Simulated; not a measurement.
**Collinear magnetic orders of CeAs2Rh2**

A self-consistent run ends on one state, which hangs on the start. Several orders of CeAs2Rh2 are therefore started and their energies compared.

Main program and level: unnamed code; PBE with U = 6 eV on Ce f; plane-wave spin-polarised DFT, collinear, default PAW files, self-consistent single point.

In doubt: a part-filled 4f shell, where there is one, can sit in one of many states, so energies may not be the lowest and differences between runs may mislead.

## Step 1: The starting structure

Symmetry: P4/nmm, No. 129, tetragonal system. Conventional cell: a = 4.296 Å, b = 4.296 Å, c = 9.876 Å, α = 90.00°, β = 90.00°, γ = 90.00°. Ce has 9 As at 3.24 to 3.86 Å and 9 Rh at 3.29 to 3.60 Å nearest. Nearest to As lie 4 Rh at 2.44 Å and 4 As at 3.04 Å and 4 Ce at 3.24 Å. Nearest to As lie 5 Rh at 2.42 to 2.54 Å and 5 Ce at 3.25 to 3.86 Å. Nearest to Rh lie 4 As at 2.54 Å and 4 Rh at 3.04 Å and 4 Ce at 3.30 Å. Nearest to Rh lie 5 As at 2.42 to 2.44 Å and 5 Ce at 3.29 to 3.60 Å. Farther neighbours are not listed.

## Step 2: Run 1 (ferro ++)

The first start has every moment pointing the same way.

Input file input.yaml:

```yaml
crystal:
  lattice:
    - [4.29569885, 0.0, 0.0]
    - [0.0, 4.29569885, 0.0]
    - [0.0, 0.0, 9.87584478]
  atoms:
    - { symbol: Ce, position: [0.0, 0.5, 0.25413435], spin: 1.0 }
    - { symbol: Ce, position: [0.5, 0.0, 0.74586565], spin: 1.0 }
    - { symbol: As, position: [0.0, 0.0, 0.5] }
    - { symbol: As, position: [0.5, 0.5, 0.5] }
    - { symbol: As, position: [0.0, 0.5, 0.86323945] }
    - { symbol: As, position: [0.5, 0.0, 0.13676055] }
    - { symbol: Rh, position: [0.0, 0.0, 0.0] }
    - { symbol: Rh, position: [0.5, 0.5, 0.0] }
    - { symbol: Rh, position: [0.0, 0.5, 0.61828151] }
    - { symbol: Rh, position: [0.5, 0.0, 0.38171849] }
magnetization:
  spin_polarized: true
kpoints:
  mp_grid: { grid: [10, 10, 6] }
hamiltonian:
  xc: pbe
  hubbard: { sites: [{ species: Ce, l: f, u_eff: 6.0 }] }
scf:
  occupations: { method: fermi_dirac, width: 0.05 }
checkpoint:
  write: ground.run
  compress: false
  write_wavefunctions: false
  write_every: 100000
```

The run is started by

```bash
$ dft run input.yaml --threads 8 --pin off --max-ram 15360MiB --backend cpu --events-out ev --progress --plain --runs-dir out
```

Numbers of over 12 decimals in the logs are rounded to 6 here.

Output:

```text
Ce: projections on atomic orbitals take those of the free atom [Kr 4d10] 4f1 5s2 5p6 5d1 6s2, of charge +0.00 (hamiltonian.pseudopotentials.projection_atoms); the dataset's partial waves leave at most 1.4e-5 of an orbital's norm unspanned inside its sphere
As: projections on atomic orbitals take those of the free atom [Ar] 3d10 4s2 4p3, of charge +0.00 (hamiltonian.pseudopotentials.projection_atoms); the dataset's partial waves leave at most 1.7e-6 of an orbital's norm unspanned inside its sphere
Rh: projections on atomic orbitals take those of the free atom [Ar 3d10] 4s2 4p6 4d8 5s1, of charge +0.00 (hamiltonian.pseudopotentials.projection_atoms); the dataset's partial waves leave at most 8.9e-6 of an orbital's norm unspanned inside its sphere
band count auto-derived: 95 (N_el = 152.0; filled up to band 76; 93 by the electrons, moments and atoms)
Engine: dft, aarch64-unknown-linux-gnu
Pseudopotentials: kind: paw
Pseudopotential: Ce, paw, valence charge 12, recommended cutoff 420 eV (normal), Ce.paw
Pseudopotential: As, paw, valence charge 15, recommended cutoff 420 eV (normal), As.paw
Pseudopotential: Rh, paw, valence charge 17, recommended cutoff 420 eV (normal), Rh.paw
Functional definition: PBE
  parameter kappa = 0.804
  parameter beta = 0.066725
  exchange = pbe_x(kappa = kappa, mu = beta*pi^2/3)
  correlation = pbe_c(beta = beta)
Crystal: 10 atoms, lattice volume = 182.239 Å³
Basis set: ecut = 420 eV, 3497 PW (Γ)
Bands: 104, of which v1, the nominal top of the filled ones, is band 76 counted from 1 (75 counted from 0)
Symmetry: 16 space group operations
Space group: P4/nmm (ITA 129), of the structure as read, at distance tolerance 5.7e-5 Å
Magnetic group: BNS 129.411 (UNI 1071), of the structure as read, at distance tolerance 5.7e-5 Å
k-points: 84 of 600
Non-local potential: Ce, projectors of the file, l = 0: 3, l = 1: 2, l = 2: 2, l = 3: 3
Non-local potential: As, projectors of the file, l = 0: 2, l = 1: 2, l = 2: 3, l = 3: 1
Non-local potential: Rh, projectors of the file, l = 0: 3, l = 1: 2, l = 2: 2, l = 3: 1
PAW form: soft (Blöchl's): semilocal exchange-correlation on the pseudo side does not see the compensation charge
PAW one-centre angular grid: Ce, 590 points (default); XC on 64 Gauss nodes
PAW one-centre angular grid: As, 590 points (default); XC on 64 Gauss nodes
PAW one-centre angular grid: Rh, 590 points (default); XC on 64 Gauss nodes
Initial density: superposition of atomic densities (chi_scale 0.1, normalization cell, long waves kept (reshape's long-wave potential 0.05 eV rms))
Initial wavefunctions: pseudopotential atomic-orbital guess
Functional: x = pbe(κ = 0.804, μ = 0.219515), c = pbe(β = 0.066725)
SCF iter   1: F=—  HF=-58203.399747 eV  |F-HF|=—  |Δ(HF+E_count)|=         —  Δρ=9.39e-2 (↑7.31e-2 ↓9.39e-2)  dr2=6.72e1  dr2_m=1.10e0  M=2.006 μB ∫|m|=2.140 μB  β_m=0.30  ethr=3.10e-3  ⟨swp⟩=4.9  Hψ=56578  notcnv=0  defer=330
preconditioner: auto → Kerker (q_TF=auto, 2.647 Å⁻¹)  [metal: Δε(μ)=0.002 eV  Ē_g=9.077 eV  σ=0.050 eV  W_gap=0.01  n_scr=56 (ndim 8)  ℏωp=24.0 eV  f_vac=0.001  D(μ)=5.30/eV (n_scr^D=38)]
spin=Collinear: Kerker preconditioning applied to the charge; magnetization (m = ρ↑ − ρ↓) channel mixes plain (no charge-response kernel on spin).
SCF iter   2: F=—  HF=-58195.663740 eV  |F-HF|=—  |Δ(HF+E_count)|=    7.74e0  Δρ=4.91e-2 (↑2.47e-2 ↓4.91e-2)  dr2=5.28e0  dr2_m=5.55e-1  M=2.008 μB ∫|m|=2.082 μB  β_m=0.35  ethr=3.10e-3  ⟨swp⟩=2.0  Hψ=35753  notcnv=0
SCF iter   3: F=—  HF=-58195.000116 eV  |F-HF|=—  |Δ(HF+E_count)|=   6.64e-1  Δρ=2.80e-2 (↑1.28e-2 ↓2.80e-2)  dr2=1.05e0  dr2_m=1.96e-1  M=2.016 μB ∫|m|=2.081 μB  β_m=0.64  ethr=3.10e-3  ⟨swp⟩=2.6  Hψ=24621  notcnv=2  defer=1
SCF iter   4: F=—  HF=-58194.876810 eV  |F-HF|=—  |Δ(HF+E_count)|=   1.23e-1  Δρ=3.40e-3 (↑3.40e-3 ↓3.29e-3)  dr2=1.23e-1  dr2_m=3.15e-4  M=2.018 μB ∫|m|=2.080 μB  β_m=0.64  ethr=6.91e-4  ⟨swp⟩=3.1  Hψ=36891  notcnv=0
SCF iter   5: F=—  HF=-58194.870068 eV  |F-HF|=—  |Δ(HF+E_count)|=   6.74e-3  Δρ=1.92e-3 (↑1.92e-3 ↓1.73e-3)  dr2=2.80e-2  dr2_m=5.80e-5  M=2.037 μB ∫|m|=2.097 μB  β_m=0.70  ethr=8.10e-5  ⟨swp⟩=2.1  Hψ=32352  notcnv=0
SCF iter   6: F=—  HF=-58194.872767 eV  |F-HF|=—  |Δ(HF+E_count)|=   2.70e-3  Δρ=1.67e-3 (↑1.65e-3 ↓1.67e-3)  dr2=6.76e-2  dr2_m=2.38e-5  M=2.048 μB ∫|m|=2.108 μB  β_m=0.65  ethr=1.84e-5  ⟨swp⟩=2.2  Hψ=33351  notcnv=0
SCF iter   7: F=—  HF=-58194.869320 eV  |F-HF|=—  |Δ(HF+E_count)|=   3.45e-3  Δρ=7.07e-4 (↑7.07e-4 ↓6.73e-4)  dr2=1.75e-3  dr2_m=1.15e-5  M=2.052 μB ∫|m|=2.113 μB  β_m=0.82  ethr=1.84e-5  ⟨swp⟩=2.0  Hψ=20670  notcnv=0
SCF iter   8: F=—  HF=-58194.870800 eV  |F-HF|=—  |Δ(HF+E_count)|=   1.48e-3  Δρ=2.74e-4 (↑2.74e-4 ↓2.33e-4)  dr2=1.58e-3  dr2_m=1.35e-5  M=2.060 μB ∫|m|=2.123 μB  β_m=0.70  ethr=1.15e-6  ⟨swp⟩=2.0  Hψ=28479  notcnv=0
SCF iter   9: F=—  HF=-58194.870687 eV  |F-HF|=—  |Δ(HF+E_count)|=   1.13e-4  Δρ=1.74e-4 (↑1.74e-4 ↓1.55e-4)  dr2=5.66e-4  dr2_m=4.63e-6  M=2.062 μB ∫|m|=2.125 μB  β_m=0.73  ethr=1.04e-6  ⟨swp⟩=2.0  Hψ=19287  notcnv=0
SCF iter  10: F=—  HF=-58194.870680 eV  |F-HF|=—  |Δ(HF+E_count)|=   7.19e-6  Δρ=4.12e-5 (↑4.02e-5 ↓4.12e-5)  dr2=3.16e-5  dr2_m=1.35e-7  M=2.063 μB ∫|m|=2.127 μB  β_m=0.75  ethr=3.73e-7  ⟨swp⟩=1.1  Hψ=17505  notcnv=0
Symmetry: 8 space group operations
k-points: 84 of 600 (time reversal used)
Initial density: handed on by an earlier stage of this run
[...]
iteration 1: the SCF starts in the orbital order of the open f shells that the search before it chose, by its bands or by converging an SCF in each of two, with that order's moments; no other order was found more than 0.2 meV higher (one found slightly lower counts as degenerate)
preconditioner: auto → Kerker (q_TF=auto, 2.647 Å⁻¹)  [metal: Δε(μ)=0.005 eV  Ē_g=9.050 eV  σ=0.050 eV  W_gap=0.03  n_scr=56 (ndim 8)  ℏωp=24.0 eV  f_vac=0.001  D(μ)=6.51/eV (n_scr^D=54)]
spin=Collinear: Kerker preconditioning applied to the charge; magnetization (m = ρ↑ − ρ↓) channel mixes plain (no charge-response kernel on spin).
[...]
SCF iter  12: F=—  HF=-58194.900093 eV  |F-HF|=—  |Δ(HF+E_count)|=   1.13e-7  Δρ=5.43e-6 (↑5.43e-6 ↓3.84e-6)  dr2=4.69e-7  dr2_m=4.07e-9  M=2.045 μB ∫|m|=2.198 μB  β_m=0.85  ethr=1.13e-10  ⟨swp⟩=2.0  Hψ=27589  notcnv=0
SCF iter  13: F=—  HF=-58194.900093 eV  |F-HF|=—  |Δ(HF+E_count)|=   1.39e-7  Δρ=3.90e-6 (↑3.90e-6 ↓3.34e-6)  dr2=1.57e-7  dr2_m=1.82e-9  M=2.045 μB ∫|m|=2.198 μB  β_m=0.78  ethr=1.13e-10  ⟨swp⟩=2.0  Hψ=24278  notcnv=0
iter 14 met the thresholds in force, and the SCF goes on: an eigenvalue changes by 0.85 meV, over its tolerance of 0.50 meV (output.eigenvalues, Limitations)
SCF iter  14: F=-58194.900093 eV  HF=-58194.900093 eV  |F-HF|=2.82e-8  |Δ(HF+E_count)|=   4.57e-8  Δρ=2.42e-6 (↑2.34e-6 ↓2.42e-6)  dr2=4.20e-8  dr2_m=1.21e-9  M=2.045 μB ∫|m|=2.198 μB  β_m=0.69  ethr=6.58e-11  ⟨swp⟩=3.1  Hψ=37563  notcnv=0
iter 15 met the thresholds in force, and the SCF goes on: an eigenvalue changes by 0.71 meV, over its tolerance of 0.50 meV (output.eigenvalues, Limitations)
SCF iter  15: F=-58194.900093 eV  HF=-58194.900093 eV  |F-HF|=1.66e-8  |Δ(HF+E_count)|=   3.40e-8  Δρ=1.88e-6 (↑1.64e-6 ↓1.88e-6)  dr2=2.53e-8  dr2_m=7.89e-10  M=2.045 μB ∫|m|=2.198 μB  β_m=1.00  ethr=2.76e-11  ⟨swp⟩=1.5  Hψ=42939  notcnv=0
Mixer restart at iter 15: flushing history
SCF iter  16: F=-58194.900086 eV  HF=-58194.900093 eV  |F-HF|=7.43e-6  |Δ(HF+E_count)|=   3.56e-7  Δρ=1.61e-5 (↑1.61e-5 ↓1.53e-5)  dr2=7.67e-6  dr2_m=6.82e-10  M=2.045 μB ∫|m|=2.198 μB  β_m=1.00  ethr=1.67e-11  ⟨swp⟩=2.2  Hψ=30225  notcnv=0  κ⁻¹=1.0e0(r=1)
SCF iter  17: F=-58194.900093 eV  HF=-58194.900093 eV  |F-HF|=9.41e-8  |Δ(HF+E_count)|=   3.43e-7  Δρ=2.46e-6 (↑2.46e-6 ↓2.34e-6)  dr2=1.05e-7  dr2_m=1.18e-10  M=2.045 μB ∫|m|=2.198 μB  β_m=1.00  ethr=1.67e-11  ⟨swp⟩=2.2  Hψ=30559  notcnv=0  κ⁻¹=3.5e-3(r=2)
SCF iter  18: F=-58194.900093 eV  HF=-58194.900093 eV  |F-HF|=3.14e-9  |Δ(HF+E_count)|=   1.00e-8  Δρ=9.48e-7 (↑8.78e-7 ↓9.48e-7)  dr2=8.80e-9  dr2_m=9.41e-11  M=2.045 μB ∫|m|=2.198 μB  ethr=1.67e-11  ⟨swp⟩=1.2  Hψ=40745  notcnv=0
SCF 1 converged in 18 iterations: F = -58194.900093 eV  dr2 = 8.80e-9
  greatest PAW one-centre occupation: 1.000 electrons in one spin orbital (limit 2), on the Rh atom at site 9 (counted from 0), in its partial waves of l = 0
the search or the solves at the SCF's close seem to have found levels that the self-consistency loop had missed (the run counts 1). By its estimate they hold under 1e-12 electrons; where the run keeps them, the occupations were computed again with them
SCF converged after 28 iterations (10 of them in the search for the orbital order of the open f shells)
an eigenvalue changed by more than its tolerance at an iteration that met the thresholds in force, so the SCF went on 2 times, its first undamped step at iteration 15 of the SCF that gives the result: the last check found none over its tolerance
Magnetization: 2.0447 μB (77.0223 up, 74.9777 down)
Absolute magnetization: 2.1618 μB (∫|ρ↑−ρ↓|, with the PAW one-centre terms)
Spin contamination: 0.1470 ħ² per cell (⟨S²⟩ above its minimum at these occupations)
Per-site moments (μB) at R_I (Å): [(0.997191, 1.337230), (0.997191, 1.337230), (-0.00214082, 1.008542), (-0.00287927, 1.008542), (-0.00330028, 0.997906), (-0.00330028, 0.997906), (0.00866456, 1.046600), (-0.010676, 1.046600), (-0.00510444, 0.997906), (-0.00510444, 0.997906)]
Free energy (F): -58194.900093 eV
Harris-Foulkes:  -58194.900093 eV  (|F-HF|=3.14e-9)
Internal energy: -58194.845740 eV  (E = F + TS)
E sigma→0 (E₀):  -58194.872917 eV
Entropy (-TS):   -0.054353 eV (-5.435 meV/atom)
Fermi energy:    16.888670 eV
--- Per-component energies (eV) ---
  E_band       = -1231.830906
  E_kinetic    = 3463.099208
  E_local      = -15560.535284  (includes V_loc(G=0)·N_el)
  E_nonlocal   = -1331.168171
  E_hartree    = 7119.983281
  E_xc         = -1656.398952
  E_vxc        = -1934.809687  (∫ρ·V_xc dr)
  E_hubbard    = 0.534971  (on-site DFT+U / exact-exchange correction)
  E_vhub       = -5.375729  (the Hubbard potential's part of the band-sum identity)
  E_paw        = -32658.133112  (= ΣΔE_a)
  E_vpaw       = -103.018444  (= ΣTr[D̂ρ^β])
  E_aug_tail   = 0.003528  (compensation charges beyond the density's cutoff)
  E_ewald      = -17572.231209
  E_smearing   = -0.054353  (= −TS)
  E_closure    = -0.000000  (closes the sum)
  Σ components = -58194.900093   (vs F -58194.900093, Δ=0.00e0)
--- Band table (eV; the first three rows and the last of 168) ---
  k-point 0 ↑: bands = [... 72 lower, 16.1458, 16.1458, 16.4900, 16.5947, 17.2469, 18.1574, 18.2370, 18.2370, ... 24 higher]
  k-point 1 ↑: bands = [... 72 lower, 16.0832, 16.0832, 16.4060, 16.5947, 17.2864, 18.1309, 18.1514, 18.3677, ... 24 higher]
  k-point 2 ↑: bands = [... 72 lower, 15.9627, 15.9871, 16.2458, 16.5947, 17.3522, 17.7442, 18.0823, 18.6945, ... 24 higher]
  k-point 83 ↓: bands = [... 72 lower, 15.3381, 15.3381, 15.5159, 15.5557, 16.9898, 16.9969, 19.8279, 19.8279, ... 24 higher]
Occupation matrices written to <dir>
```

Wall time 3.4 min (8 threads of Arm Neoverse V2, shared host); peak memory 3.4 GiB; 26 min of CPU time.

Site moment by atom:

```
atom  site moment (μB)
 Ce1             0.997
 Ce2             0.997
 As3            -0.002
 As4            -0.003
 As5            -0.003
 As6            -0.003
 Rh7             0.009
 Rh8            -0.011
 Rh9            -0.005
Rh10            -0.005
```

The run ends ferromagnetic, with moments up to 0.997 μB.

(Part 1 of 3 ends here.)

[Logs and program files are shortened in this print: banners, set-up blocks, solver, clock and traceback lines can be left out without a mark of their own.]

[Logs are printed without paths, hosts, clocks, repeated set-up lines and the standing remarks that a program may print on its own settings, such as how far it seeks lower states.]

[Hosts, paths, dates, database ids (printed as entryN), source tags and the programs' standing remarks are cut or masked in the printed files.]

[Where a cell is said to come from a database of computed structures, the database is the Materials Project.]
